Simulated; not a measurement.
## Si2W (I4/mmm): energy less the reference against volume, fitted and tested on a withheld row

System: Si2W (I4/mmm), 2 Si and 1 W in the cell. From the study “Si2W (I4/mmm): zone-centre modes under pressure”.

Method: DFT PBEsol, scalar-relativistic, plane waves, PAW; PAW set soft_1. Settings shared by all rows: cutoff 420 eV. Spin-orbit coupling is left out, which can matter for the heavy elements here. The PAW files were made for PBE; the program adapts parts of them to the functional of the run, but their partial waves stay those of PBE, an approximation that was not tested in this session. Only the zone centre was solved, so an instability at another wavevector cannot show here.

Each row is one cell with its response, relaxed at fixed volume as far as symmetry leaves anything free; energies are extrapolated to zero smearing, and E0 is that at rest; shape and atoms are relaxed in each cell where symmetry leaves them free; all runs use 20×20×20 k points and Methfessel-Paxton smearing of 0.2 eV.

Results; the value marked ? is withheld:

| volume (Å³/atom) | energy less the reference (meV/atom) |
| --- | --- |
| 12.027 | 116.6 |
| 12.295 | 71.8 |
| 12.562 | 38.9 |
| 12.829 | 16.7 |
| 13.096 | 4.0 |
| 13.23 | 1.0 |
| 13.364 | 0.0 |
| 13.631 | 3.7 |
| 13.898 | 14.4 |
| 14.166 | ? |

**Question.** Choose a law, fit it, and give the withheld energy less the reference (volume = 14.166 Å³/atom).

**Law.** Energy against volume follows the Birch–Murnaghan form, which is a polynomial in the Eulerian strain: third order, a cubic in t = (V/13.23)^(−2/3) − 1. In symbols, E = c0 + c1 t + c2 t² + c3 t³, with energy less the reference in meV/atom.

**Fit.** Least squares on 9 rows gives c0 = 0.98022, c1 = 297.834, c2 = 22160.4 and c3 = 2379.5.

| volume (Å³/atom) | t | computed | fit | computed − fit |
| --- | --- | --- | --- | --- |
| 12.027 | 0.065618 | 116.6 | 116.61 | -0.01 |
| 12.295 | 0.050076 | 71.8 | 71.76 | 0.04 |
| 12.562 | 0.035144 | 38.9 | 38.92 | -0.02 |
| 12.829 | 0.020731 | 16.7 | 16.70 | 0.00 |
| 13.096 | 0.0068098 | 4.0 | 4.04 | -0.04 |
| 13.23 | 0 | 1.0 | 0.98 | 0.02 |
| 13.364 | -0.0066958 | 0.0 | -0.02 | 0.02 |
| 13.631 | -0.01971 | 3.7 | 3.70 | 0.00 |
| 13.898 | -0.032305 | 14.4 | 14.41 | -0.01 |

The slope vanishes at t = -0.006727, so the minimum lies at V = 13.23 × (1 + t)^(−3/2) = 13.36 Å³/atom. There B = V d²E/dV² = (4/9)(1 + t)² (d²E/dt²) / V = 232 GPa.

**Prediction.** At volume = 14.166 Å³/atom, t = -0.044549, so the law predicts 31.48 meV/atom. The computed value is 31.3 meV/atom, 0.18 below the prediction. The row lies beyond the fitted rows, so this is an extrapolation. The miss is 8.5 times the rms residual of the fit, 0.02.

Wall times in the study that this comes from, which may hold more runs than are used here (PBEsol, Si2W, 3 atoms, cutoff 420 eV), all on 4 threads of AMD EPYC 9B14 (Zen 4), shared host:

| run | k-mesh | runs | wall time |
| --- | --- | --- | --- |
| cell relaxation | 18×18×18 | 1 | 13 s |
| cell relaxation | 20×20×20 | 10 | 13 to 18 s each |
| DFPT phonons | 20×20×20 | 10 | 54 to 56 s each |

[Hosts, paths, dates, database ids (printed as entryN), source tags and the programs' standing remarks are cut or masked in the printed files.]
